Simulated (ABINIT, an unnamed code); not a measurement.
# CdS (Hawleyite): response to strain, field and displacements, part 2 of 3

How stiff is CdS (Hawleyite), and how do its ions respond?

ABINIT 10.8.3; DFT LDA, scalar-relativistic, plane waves, PseudoDojo norm-conserving pseudopotentials.

So far. Step 3 (Relaxation): The volume changes by -3.8 % in this run and stands -3.8 % from the first cell. The relaxed cell has a = 5.758 Å (conventional setting).

### Step 6. Zone-centre response

The derivative of the wavefunctions by k comes first, since the response to a field is built on it; then the field and the displacements that symmetry doesn't supply are solved at q = 0. Strain perturbations add the elastic and piezoelectric tensors.

It reads the wavefunctions written in step 4.

The input, dfpt_gamma.abi:

```
ndtset 2

# common to the responses
getwfk_filepath "gso_WFK"
kptopt 2
nqpt 1
qpt 0.0 0.0 0.0
asr 0
chneut 0

# d/dk
rfelfd1 2
rfdir1 1 1 1
iscf1 -3
tolwfr1 1.0d-20

# displacements, field, strain
rfphon2 1
rfatpol2 1 2
rfdir2 1 1 1
rfelfd2 3
getddk2 1
rfstrs2 3
tolvrs2 1.0d-10
prtwf2 0

# basis, mesh and filling
ecut 57.0
ecutsm 3.0
ngkpt 6 6 6
nshiftk 4
shiftk 
    0.5 0.5 0.5
    0.5 0.0 0.0
    0.0 0.5 0.0
    0.0 0.0 0.5
istwfk *1
occopt 1
nband 13
nstep 100
diemac 9.0
prtebands 0
prtgsr 0
useylm 1

# cell and atoms
acell 3*1.0 Angstrom
rprim 
    -2.879088922 0.0 2.879088922
    0.0 2.879088922 2.879088922
    -2.879088922 2.879088922 0.0
ntypat 2
znucl 48 16
natom 2
typat 1 2
xred 
    0.0 0.0 0.0
    0.25 0.25 0.25
pp_dirpath "./pseudo"
pseudos "Cd.upf, S.upf"
```

On the command line:

```sh
$ OMP_NUM_THREADS=1 mpirun -n 16 abinit dfpt_gamma.abi > dfpt_gamma.log
```

Numbers of over 12 decimals in the logs are rounded to 6 here.

dfpt_gamma.abo, the main output file:

```text
[banners, grids, parts of the stress and lines that vanish by symmetry left out]
- input  file    -> dfpt_gamma.abi
- output file    -> dfpt_gamma.abo
- root for input  files -> dfpt_gammai
[...]
DATASET    1 : space group F-4 3 m (#216); Bravais cF (face-center cubic)
[...]
nfft =      157464          nkpt =         432
[...]
DATASET    2 : space group F-4 3 m (#216); Bravais cF (face-center cubic)
[...]
nfft =      157464          nkpt =         432
[...]
== DATASET  1 ==================================================================
[...]
cutoff_energies: {ecut:  57.0, pawecutdg:  -1.0, }
[...]
- 16.00000   6.00000  180309                  znucl, zion, pspdat
[...]
Perturbation : derivative vs k along direction   1
[...]
-ETOT  1  -25.894288883214     -2.589E+01 4.832E+01 0.000E+00
 ETOT  2  -26.214723950514     -3.204E-01 2.633E+00 0.000E+00
 ETOT  3  -26.235569189330     -2.085E-02 5.325E-02 0.000E+00
 ETOT  4  -26.238795412865     -3.226E-03 2.162E-01 0.000E+00
 ETOT  5  -26.239568922467     -7.735E-04 4.939E-03 0.000E+00
[...]
At SCF step   45   max residual=  1.00E-20 < tolwfr=  1.00E-20 =>converged.
[...]
Perturbation : derivative vs k along direction   2
[...]
-ETOT  1  -25.894288882851     -2.589E+01 4.832E+01 0.000E+00
[...]
At SCF step   45   max residual=  1.00E-20 < tolwfr=  1.00E-20 =>converged.
[...]
Perturbation : derivative vs k along direction   3
[...]
-ETOT  1  -25.894288882489     -2.589E+01 4.832E+01 0.000E+00
[...]
At SCF step   45   max residual=  1.00E-20 < tolwfr=  1.00E-20 =>converged.
[...]
1        1       1.1488004577   -0.0000000000
     1        2      -0.5744002289    0.0000000000
     1        3      -0.5744002289   -0.0000000000
     2        1      -0.5744002289    0.0000000000
     2        2       1.1488004577   -0.0000000000
     2        3       0.5744002289   -0.0000000000
     3        1      -0.5744002289   -0.0000000000
     3        2       0.5744002289   -0.0000000000
     3        3       1.1488004577    0.0000000000
[...]
== DATASET  2 ==================================================================
[...]
cutoff_energies: {ecut:  57.0, pawecutdg:  -1.0, }
[...]
Perturbation : displacement of atom   1   along direction   1
[...]
-ETOT  1   17.621150144675     -2.472E+04 2.665E+02 2.836E+03
[...]
At SCF step   20       vres2   =  2.30E-12 < tolvrs=  1.00E-10 =>converged.
[...]
Perturbation : displacement of atom   2   along direction   1
[...]
-ETOT  1   6.886691     -4.119E+02 3.756E+01 5.484E+02
[...]
At SCF step   26       vres2   =  7.68E-11 < tolvrs=  1.00E-10 =>converged.
[...]
Perturbation : homogeneous electric field along direction   1
[...]
-ETOT  1  -126.58364132444     -1.266E+02 2.120E+02 8.722E+04
[...]
At SCF step   27       vres2   =  4.50E-11 < tolvrs=  1.00E-10 =>converged.
[...]
-ETOT  1   79.668031390941     -8.685E+01 1.383E+03 3.165E+05
[...]
At SCF step   20       vres2   =  1.30E-11 < tolvrs=  1.00E-10 =>converged.
[...]
-ETOT  1   79.676594084184     -8.684E+01 1.383E+03 3.165E+05
[...]
-ETOT  1   79.693582039282     -8.682E+01 1.383E+03 3.166E+05
[...]
-ETOT  1   7.469641     -7.918E+01 2.155E+02 5.186E+04
[...]
-ETOT  1   7.468986     -7.918E+01 2.155E+02 5.186E+04
[...]
At SCF step   21       vres2   =  1.41E-11 < tolvrs=  1.00E-10 =>converged.
[...]
-ETOT  1   7.469353     -7.918E+01 2.155E+02 5.186E+04
[...]
ETOT 19  0.653760     -3.025E-11 2.589E-10 9.014E-10
 ETOT 20  0.653760     -1.343E-11 1.774E-10 7.981E-11
 At SCF step   20       vres2   =  7.98E-11 < tolvrs=  1.00E-10 =>converged.
[...]
Dielectric tensor, in cartesian coordinates,
[...]
1    4   1    4         6.5932700156        -0.0000000000
   1    4   2    4        -0.0000000000        -0.0000000000
   1    4   3    4        -0.0000000000        -0.0000000000
   2    4   1    4        -0.0000000000        -0.0000000000
   2    4   2    4         6.5932700156        -0.0000000000
   2    4   3    4        -0.0000000000        -0.0000000000
   3    4   1    4        -0.0000000000        -0.0000000000
   3    4   2    4        -0.0000000000        -0.0000000000
   3    4   3    4         6.5932700156        -0.0000000000
  Effective charges, in cartesian coordinates,
[...]
1    1   1    4         2.1338532456         0.0000000000
   2    1   1    4         0.0000000000         0.0000000000
   3    1   1    4        -0.0000000000         0.0000000000
   1    2   1    4        -2.1338890212         0.0000000000
   2    2   1    4         0.0000000000         0.0000000000
[...]
Effective charges, in cartesian coordinates,
[...]
Rigid-atom elastic tensor , in cartesian coordinates,
[...]
Rigid-atom proper piezoelectric tensor, in cartesian coordinates,
[...]
2    4   2    6         0.0112002477         0.0000000000
   2    4   3    6         0.0000000000         0.0000000000
   3    4   1    5         0.0000000000         0.0000000000
   3    4   2    5         0.0000000000         0.0000000000
   3    4   3    5         0.0000000000         0.0000000000
   3    4   1    6         0.0000000000         0.0000000000
   3    4   2    6         0.0000000000         0.0000000000
   3    4   3    6         0.0112002374         0.0000000000
  Phonon wavevector (reduced coordinates) :  0.00000  0.00000  0.00000
 Phonon energies in Hartree :
[...]
Phonon frequencies in cm-1    :
-  1.906437E+00  1.906437E+00  1.906437E+00  2.442570E+02  2.442570E+02
-  2.442570E+02
  Phonon at Gamma, with non-analyticity in the
[...]
Phonon energies in Hartree :
[...]
Phonon frequencies in cm-1    :
-  1.906437E+00  1.906437E+00  1.906444E+00  2.442570E+02  2.442570E+02
-  2.969826E+02
  Phonon at Gamma, with non-analyticity in the
[...]
Phonon energies in Hartree :
[...]
Phonon frequencies in cm-1    :
-  1.906437E+00  1.906437E+00  1.906444E+00  2.442570E+02  2.442570E+02
-  2.969826E+02
  Phonon at Gamma, with non-analyticity in the
[...]
Phonon energies in Hartree :
[...]
Phonon frequencies in cm-1    :
-  1.906437E+00  1.906437E+00  1.906444E+00  2.442570E+02  2.442570E+02
-  2.969826E+02
[...]
fcart2     0.0000000000E+00  0.0000000000E+00  0.0000000000E+00
           strten2     0.0000000000E+00  0.0000000000E+00  0.0000000000E+00
================================================================================
```

Read from the output:

| Item | Value |
| --- | --- |
| miss of the charge sum rule | 3.58e-5 e |
| largest acoustic frequency at the zone centre before the sum rule | 1.91 cm⁻¹ |
| highest optical zone-centre mode (no LO-TO term) | 244.3 cm⁻¹ |
| lowest optical zone-centre mode | 244.3 cm⁻¹ |
| mean high-frequency dielectric constant | 6.593 |
| largest Born charge in size (third of the trace) | 2.134 e |

Born charge (rows field, columns displacement), before the sum rule (e), principal values of the symmetric part by kind of site:

| atom | atoms with these values | low | middle | high | mean |
| --- | --- | --- | --- | --- | --- |
| Cd1 | 1 | 2.13 | 2.13 | 2.13 | 2.13 |
| S2 | 1 | -2.13 | -2.13 | -2.13 | -2.13 |

In full for S2:

```
-2.13  0.00  0.00
 0.00 -2.13  0.00
 0.00  0.00 -2.13
```

High-frequency dielectric tensor:

```
6.59 0.00 0.00
0.00 6.59 0.00
0.00 0.00 6.59
```

The acoustic modes at Γ come out as far as 1.9 cm⁻¹ from zero, where they should vanish, a small numerical error; the Born charges miss their sum rule by 3.6e-5 e, which is good.

### Step 7. Modes with the sum rule

anaddb reads the merged derivatives, imposes the acoustic sum rule and charge neutrality, and adds the LO-TO term along chosen directions. Relaxed-ion constants follow from the clamped ones, the internal strain and the force constants.

The input, anaddb.abi:

```
ddb_filepath "gamma_DDB"
output_file "anaddb.abo"
outdata_prefix "anaddb"
asr 1
chneut 1
enunit 2
eivec 1
nph1l 1
qph1l 0.0 0.0 0.0 1.0
dieflag 3
nph2l 3
qph2l 
    1.0 0.0 0.0 0.0
    0.0 0.0 1.0 0.0
    1.0 1.0 1.0 0.0
elaflag 3
instrflag 1
piezoflag 3
```

The input, mrgddb.in:

```
gamma_DDB
merged
2
dfpt_gammao_DS2_DDB
gso_DDB
```

On the command line:

```sh
$ mrgddb < mrgddb.in > mrgddb.log
$ OMP_NUM_THREADS=1 anaddb anaddb.abi > anaddb.log
```

anaddb.abo, the main output file:

```text
[banners, grids, parts of the stress and lines that vanish by symmetry left out]
-outvars_anaddb: echo values of input variables ----------------------

 Flags :
[...]
Dielectric Tensor and Effective Charges
[...]
Effective charge tensors after
[...]
Phonon wavevector (reduced coordinates) :  0.00000  0.00000  0.00000
 Phonon energies in Hartree :
[...]
Phonon energies in meV     :
-  0.000000E+00  0.000000E+00  0.000000E+00  3.028374E+01  3.028374E+01
-  3.028374E+01
 Phonon frequencies in cm-1    :
-  0.000000E+00  0.000000E+00  0.000000E+00  2.442548E+02  2.442548E+02
-  2.442548E+02
 Phonon frequencies in Thz     :
-  0.000000E+00  0.000000E+00  0.000000E+00  7.322575E+00  7.322575E+00
-  7.322575E+00
 Phonon energies in Kelvin  :
-  0.000000E+00  0.000000E+00  0.000000E+00  3.514282E+02  3.514282E+02
-  3.514282E+02
[...]
-  1  0.00000000E+00  0.00000000E+00  1.94859075E-03
-     0.00000000E+00  0.00000000E+00  0.00000000E+00
-  2  0.00000000E+00  0.00000000E+00  1.94858982E-03
-     0.00000000E+00  0.00000000E+00  0.00000000E+00
[...]
-  1  0.00000000E+00 -1.94859075E-03  0.00000000E+00
-     0.00000000E+00  0.00000000E+00  0.00000000E+00
-  2  0.00000000E+00 -1.94858982E-03  0.00000000E+00
-     0.00000000E+00  0.00000000E+00  0.00000000E+00
[...]
-  1  1.94859075E-03  0.00000000E+00  0.00000000E+00
-     0.00000000E+00  0.00000000E+00  0.00000000E+00
-  2  1.94858982E-03  0.00000000E+00  0.00000000E+00
-     0.00000000E+00  0.00000000E+00  0.00000000E+00
[...]
-  1  0.00000000E+00  0.00000000E+00 -1.04073083E-03
-     0.00000000E+00  0.00000000E+00  0.00000000E+00
-  2  0.00000000E+00  0.00000000E+00  3.64840170E-03
-     0.00000000E+00  0.00000000E+00  0.00000000E+00
[...]
-  1  0.00000000E+00 -1.04073083E-03  0.00000000E+00
-     0.00000000E+00  0.00000000E+00  0.00000000E+00
-  2 -1.09511891E-07  3.64840169E-03  0.00000000E+00
-     0.00000000E+00  0.00000000E+00  0.00000000E+00
[...]
-  1  1.04073083E-03  0.00000000E+00  0.00000000E+00
-     0.00000000E+00  0.00000000E+00  0.00000000E+00
-  2 -3.64840169E-03 -1.09513768E-07  0.00000000E+00
-     0.00000000E+00  0.00000000E+00  0.00000000E+00
[...]
-     1          0.000000     0.000000     0.000001     0.000001
-     2          0.000000    -0.000001     0.000000     0.000001
-     3          0.000001     0.000000     0.000000     0.000001
-     4          0.000072    -0.000050    -2.637367     2.637367
-     5          0.000079    -2.637367     0.000050     2.637367
-     6          2.637367     0.000079     0.000072     2.637367
[...]
-   1     Real    0.0000E+00  0.0000E+00  0.0000E+00  0.0000E+00  0.0000E+00  0.0000E+00  0.0000E+00
[...]
-   2     Real    0.0000E+00  0.0000E+00  0.0000E+00  0.0000E+00  0.0000E+00  0.0000E+00  0.0000E+00
[...]
-   3     Real    0.0000E+00  0.0000E+00  0.0000E+00  0.0000E+00  0.0000E+00  0.0000E+00  0.0000E+00
[...]
-   4     Real    7.4778E-14  3.5476E-14  1.0012E-04 -5.1506E-14 -2.7362E-09  1.8847E-09  1.0012E-04
[...]
-   5     Real    9.0207E-14  1.0012E-04  3.5480E-14 -3.0052E-09  5.6573E-14 -1.8847E-09  1.0012E-04
[...]
-   6     Real    1.0012E-04  9.0210E-14  7.4775E-14  3.0053E-09  2.7361E-09  8.2131E-14  1.0012E-04
[...]
Phonon at Gamma, with non-analyticity in the
[...]
Phonon energies in Hartree :
[...]
Phonon energies in meV     :
-  0.000000E+00  0.000000E+00  0.000000E+00  3.028374E+01  3.028374E+01
-  3.682087E+01
 Phonon frequencies in cm-1    :
-  0.000000E+00  0.000000E+00  0.000000E+00  2.442548E+02  2.442548E+02
-  2.969804E+02
 Phonon frequencies in Thz     :
-  0.000000E+00  0.000000E+00  0.000000E+00  7.322575E+00  7.322575E+00
-  8.903247E+00
 Phonon energies in Kelvin  :
-  0.000000E+00  0.000000E+00  0.000000E+00  3.514282E+02  3.514282E+02
-  4.272885E+02
[...]
-  1  0.00000000E+00  0.00000000E+00  1.94859075E-03
-     0.00000000E+00  0.00000000E+00  0.00000000E+00
-  2  0.00000000E+00  0.00000000E+00  1.94858982E-03
-     0.00000000E+00  0.00000000E+00  0.00000000E+00
[...]
Phonon at Gamma, with non-analyticity in the
[...]
Phonon energies in Hartree :
[...]
Phonon energies in meV     :
-  0.000000E+00  0.000000E+00  0.000000E+00  3.028374E+01  3.028374E+01
-  3.682087E+01
 Phonon frequencies in cm-1    :
-  0.000000E+00  0.000000E+00  0.000000E+00  2.442548E+02  2.442548E+02
-  2.969804E+02
 Phonon frequencies in Thz     :
-  0.000000E+00  0.000000E+00  0.000000E+00  7.322575E+00  7.322575E+00
-  8.903247E+00
 Phonon energies in Kelvin  :
-  0.000000E+00  0.000000E+00  0.000000E+00  3.514282E+02  3.514282E+02
-  4.272885E+02
[...]
Phonon at Gamma, with non-analyticity in the
[...]
Phonon energies in Hartree :
[...]
Phonon energies in meV     :
-  0.000000E+00  0.000000E+00  0.000000E+00  3.028374E+01  3.028374E+01
-  3.682087E+01
 Phonon frequencies in cm-1    :
-  0.000000E+00  0.000000E+00  0.000000E+00  2.442548E+02  2.442548E+02
-  2.969804E+02
 Phonon frequencies in Thz     :
-  0.000000E+00  0.000000E+00  0.000000E+00  7.322575E+00  7.322575E+00
-  8.903247E+00
 Phonon energies in Kelvin  :
-  0.000000E+00  0.000000E+00  0.000000E+00  3.514282E+02  3.514282E+02
-  4.272885E+02
[...]
-  1  1.87010945E-06 -1.94858148E-03 -5.70434478E-06
-     0.00000000E+00  0.00000000E+00  0.00000000E+00
-  2  1.87000794E-06 -1.94858065E-03 -5.70444267E-06
-     0.00000000E+00  0.00000000E+00  0.00000000E+00
[...]
-  1  1.94858933E-03  1.86594435E-06  1.41006796E-06
-     0.00000000E+00  0.00000000E+00  0.00000000E+00
-  2  1.94858850E-03  1.86604405E-06  1.41016788E-06
-     0.00000000E+00  0.00000000E+00  0.00000000E+00
[...]
-  1  1.35069238E-04  6.59017204E-04 -7.94086443E-04
-     0.00000000E+00  0.00000000E+00  0.00000000E+00
-  2 -4.73500760E-04 -2.31026066E-03  2.78376142E-03
-     0.00000000E+00  0.00000000E+00  0.00000000E+00
[...]
-  1  8.38949782E-04 -5.36448282E-04 -3.02501499E-04
-     0.00000000E+00  0.00000000E+00  0.00000000E+00
-  2 -2.94103502E-03  1.88058120E-03  1.06045382E-03
-     0.00000000E+00  0.00000000E+00  0.00000000E+00
[...]
Direction                     Dielectric constant
[...]
Elastic Tensor (clamped ion) (unit:10^2GP):
[...]
Elastic Tensor (relaxed ion) (unit:10^2GP):
[...]
Calculation of the tensor related to piezoelectric effetc
[...]
Proper piezoelectric constants (clamped ion) (unit:c/m^2)
[...]
Increase cutoff energy or k-points sampling.
[...]
Proper piezoelectric constants (relaxed ion) (unit:c/m^2)
[...]
-0.00000000     -0.30299029     -0.00000000
      0.00000000     -0.00000000     -0.30299556
-
```

Read from the output:

| Property | Result |
| --- | --- |
| miss of the charge sum rule | 3.60e-5 e |
| highest optical zone-centre mode (no LO-TO term) | 244.2 cm⁻¹ |
| lowest optical zone-centre mode | 244.2 cm⁻¹ |
| mean static dielectric constant | 9.747 |
| highest mode moved by the LO-TO term | 297.0 cm⁻¹ |

No LO-TO term; unit eigenvectors of the mass-weighted matrix, from anaddb's displacements. The modes at Γ (shares of kinetic energy by element, %):

```
mode  frequency (cm⁻¹)  symmetry  Cd %  S %
   1               0.0  acoustic    78   22
   2               0.0  acoustic    78   22
   3               0.0  acoustic    78   22
   4             244.3        T2    22   78
   5             244.3        T2    22   78
   6             244.3        T2    22   78
```

Displacements in mode 5 (244.3 cm⁻¹), the largest set to 1:
```
Cd1  0.00 -0.29  0.00
S2   0.00  1.00  0.00
```

Trace of the oscillator strength, degenerate modes summed. Infrared lines, with heights relative to the strongest:

```
position (cm⁻¹)  lines merged  IR intensity, relative
            244             3                     100
```

Static dielectric tensor (ions relaxed, fixed cell):

```
9.75 0.00 0.00
0.00 9.75 0.00
0.00 0.00 9.75
```

C, clamped ions (GPa):

```
81.70 61.21 61.21  0.00  0.00  0.00
61.21 81.70 61.21  0.00  0.00  0.00
61.21 61.21 81.70  0.00  0.00  0.00
 0.00  0.00  0.00 59.72  0.00  0.00
 0.00  0.00  0.00  0.00 59.72  0.00
 0.00  0.00  0.00  0.00  0.00 59.72
```

C, relaxed ions (GPa):

```
81.70 61.21 61.21  0.00  0.00  0.00
61.21 81.70 61.21  0.00  0.00  0.00
61.21 61.21 81.70  0.00  0.00  0.00
 0.00  0.00  0.00 27.81  0.00  0.00
 0.00  0.00  0.00  0.00 27.81  0.00
 0.00  0.00  0.00  0.00  0.00 27.81
```

Piezoelectric e, clamped ions (C/m²). Tensor:

```csv
field along,xx,yy,zz,yz,xz,xy
x,0,0,0,0.6408,0,0
y,0,0,0,0,0.6408,0
z,0,0,0,0,0,0.6408
```

Piezoelectric e, relaxed ions (C/m²). Tensor:

```
field along  xx  yy  zz      yz      xz      xy
          x   0   0   0  -0.303       0       0
          y   0   0   0       0  -0.303       0
          z   0   0   0       0       0  -0.303
```

The rule moves no optical mode by more than 0.1 cm⁻¹.

[end of part 2 of 3]

[Host names and launcher messages were left out of these logs when they were recorded.]

[Logs are printed without paths, hosts, clocks, repeated set-up lines and the standing remarks that a program may print on its own settings, such as how far it seeks lower states.]

[Hosts, paths, dates, database ids (printed as entryN), source tags and the programs' standing remarks are cut or masked in the printed files.]
